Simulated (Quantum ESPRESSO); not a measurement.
Computed O K edges (Quantum ESPRESSO XSpectra, LDA, full core hole (charged cell), supercells with 6.7 to 6.9 Å between holes, Lorentzian half width 0.4 eV up to 4 eV, rising linearly to 1.75 eV at 25 eV (folded afterwards from narrower runs), without spin-orbit coupling) of these absorbers are given in random order:
A. Nd2SeO2 (P-3m1): 1 Nd at 2.31 Å and 3 Nd at 2.38 Å (distorted tetrahedral, site symmetry 3m)
B. Nd2O3 (P-3m1): 6 Nd at 2.68 Å (octahedral, site symmetry -3m)

Energy from 525.5 eV of photon energy (total-energy differences plus the lowest empty eigenvalue of the charged cell, less 8.8 eV, the free-atom term for the hole's spin); mean of 1 over the first 20 eV. In the free atom LDA prices this hole about 4 eV below PBE, which is itself good to a few eV.

```tsv
E (eV)	spectrum 1	spectrum 2
-2.0	0.09	0.08
-1.0	0.16	0.13
0.0	0.48	0.29
1.0	1.26	1.22
2.0	1.17	2.00
3.0	1.64	1.68
4.0	1.89	1.26
5.0	1.34	1.71
6.0	1.03	1.72
7.0	0.86	0.92
8.0	0.83	0.75
9.0	0.95	0.80
10.0	0.98	0.59
11.0	0.99	0.56
12.0	0.96	0.63
13.0	0.87	0.68
14.0	0.78	0.73
15.0	0.78	0.76
16.0	0.80	0.72
17.0	0.77	0.75
18.0	0.77	0.85
19.0	0.77	0.87
20.0	0.76	0.86
21.0	0.75	0.83
22.0	0.74	0.77
23.0	0.73	0.68
24.0	0.72	0.59
25.0	0.70	0.52
26.0	0.68	0.48
27.0	0.67	0.47
28.0	0.65	0.49
29.0	0.64	0.54
30.0	0.63	0.59
31.0	0.62	0.64
32.0	0.61	0.68
```

**Question.** Which spectrum belongs to which crystal?

Spectrum 1 is A (rising edge 525.7 eV, maxima 0.8 eV (1.37) and 4.2 eV (1.91) above its zero). Spectrum 2 is B (rising edge 526.2 eV, maxima 1.1 eV (2.45) and 5.4 eV (1.78) above its zero). After the best relative shift (up to 4 eV allowed) the shapes differ by 30 % r.m.s. (of the curve's own r.m.s. level). Between 0 and 20 eV on the axis shown, they part most near 1.6 eV, where Nd2O3 (P-3m1) is higher by 1.5. The rising edges span 0.4 eV, lowest for Nd2SeO2 (P-3m1).

The run has no spin polarisation, although Nd can carry a moment. Lanthanide 4f electrons are frozen in the core. Lifetime broadening is put in by hand, and intensities beyond about 20 eV depend on it. Nd2O3 (P-3m1) has several inequivalent sites of the absorber; only the listed one is shown, while a measurement adds them all. The structures are entries of the Crystallography Open Database and the Materials Project (computed), used as given.

Wall times in the study that this comes from, which may hold more runs than are used here (LDA), on shared hosts:

| program | run | formula | atoms | k-mesh | cutoff | core hole | hardware | runs | wall time |
| --- | --- | --- | --- | --- | --- | --- | --- | --- | --- |
| Quantum ESPRESSO's pw.x | SCF | Nd2O3 | 5 | 8×8×5 | 50 Ry | – | 4 MPI ranks of AMD EPYC 9R14 (Zen 4) | 1 | 17 s |
| Quantum ESPRESSO's pw.x | SCF | Nd2O3 | 15 | 4×4×4 | 50 Ry | – | 4 MPI ranks of AMD EPYC 9R14 (Zen 4) | 1 | 99 s |
| Quantum ESPRESSO's ld1.x | pseudopotential | Nd2O3 | 15 | – | – | FCH | 1 thread of AMD EPYC 9R14 (Zen 4) | 1 | 0.96 s |
| Quantum ESPRESSO's pw.x | SCF | Nd2O3 | 15 | 4×4×4 | 50 Ry | FCH | 4 MPI ranks of AMD EPYC 9R14 (Zen 4) | 2 | 78 to 83 s each |
| Quantum ESPRESSO's xspectra.x | absorption spectrum | Nd2O3 | 15 | 4×4×4 | 50 Ry | FCH | 4 MPI ranks of AMD EPYC 9R14 (Zen 4) | 1 | 2.7 min |
| Quantum ESPRESSO's ld1.x | pseudopotential | Nd2O3 | 15 | – | – | HCH | 1 thread of AMD EPYC 9R14 (Zen 4) | 1 | 0.91 s |
| Quantum ESPRESSO's pw.x | SCF | Nd2SeO2 | 5 | 8×8×4 | 50 Ry | – | 4 MPI ranks of Arm Neoverse V1 | 1 | 27 s |
| Quantum ESPRESSO's pw.x | SCF | Nd2SeO2 | 15 | 3×3×3 | 50 Ry | – | 4 MPI ranks of Arm Neoverse V1 | 1 | 80 s |
| Quantum ESPRESSO's ld1.x | pseudopotential | Nd2SeO2 | 15 | – | – | FCH | 1 thread of Arm Neoverse V1 | 1 | 0.65 s |
| Quantum ESPRESSO's pw.x | SCF | Nd2SeO2 | 15 | 3×3×3 | 50 Ry | FCH | 4 MPI ranks of Arm Neoverse V1 | 1 | 74 s |
| Quantum ESPRESSO's xspectra.x | absorption spectrum | Nd2SeO2 | 15 | 4×4×3 | 50 Ry | FCH | 4 MPI ranks of Arm Neoverse V1 | 1 | 2.8 min |
| Quantum ESPRESSO's pw.x | SCF | Nd2SeO2 | 15 | 3×3×3 | 50 Ry | XCH | 4 MPI ranks of Arm Neoverse V1 | 1 | 85 s |

Each time is that of one step. Some steps read the files of earlier runs, which need not all be listed here.

[Logs are printed without paths, hosts, clocks, repeated set-up lines and the standing remarks that a program may print on its own settings, such as how far it seeks lower states.]

[Hosts, paths, dates, database ids (printed as entryN), source tags and the programs' standing remarks are cut or masked in the printed files.]

[This study's Quantum ESPRESSO runs used version 7.5.]
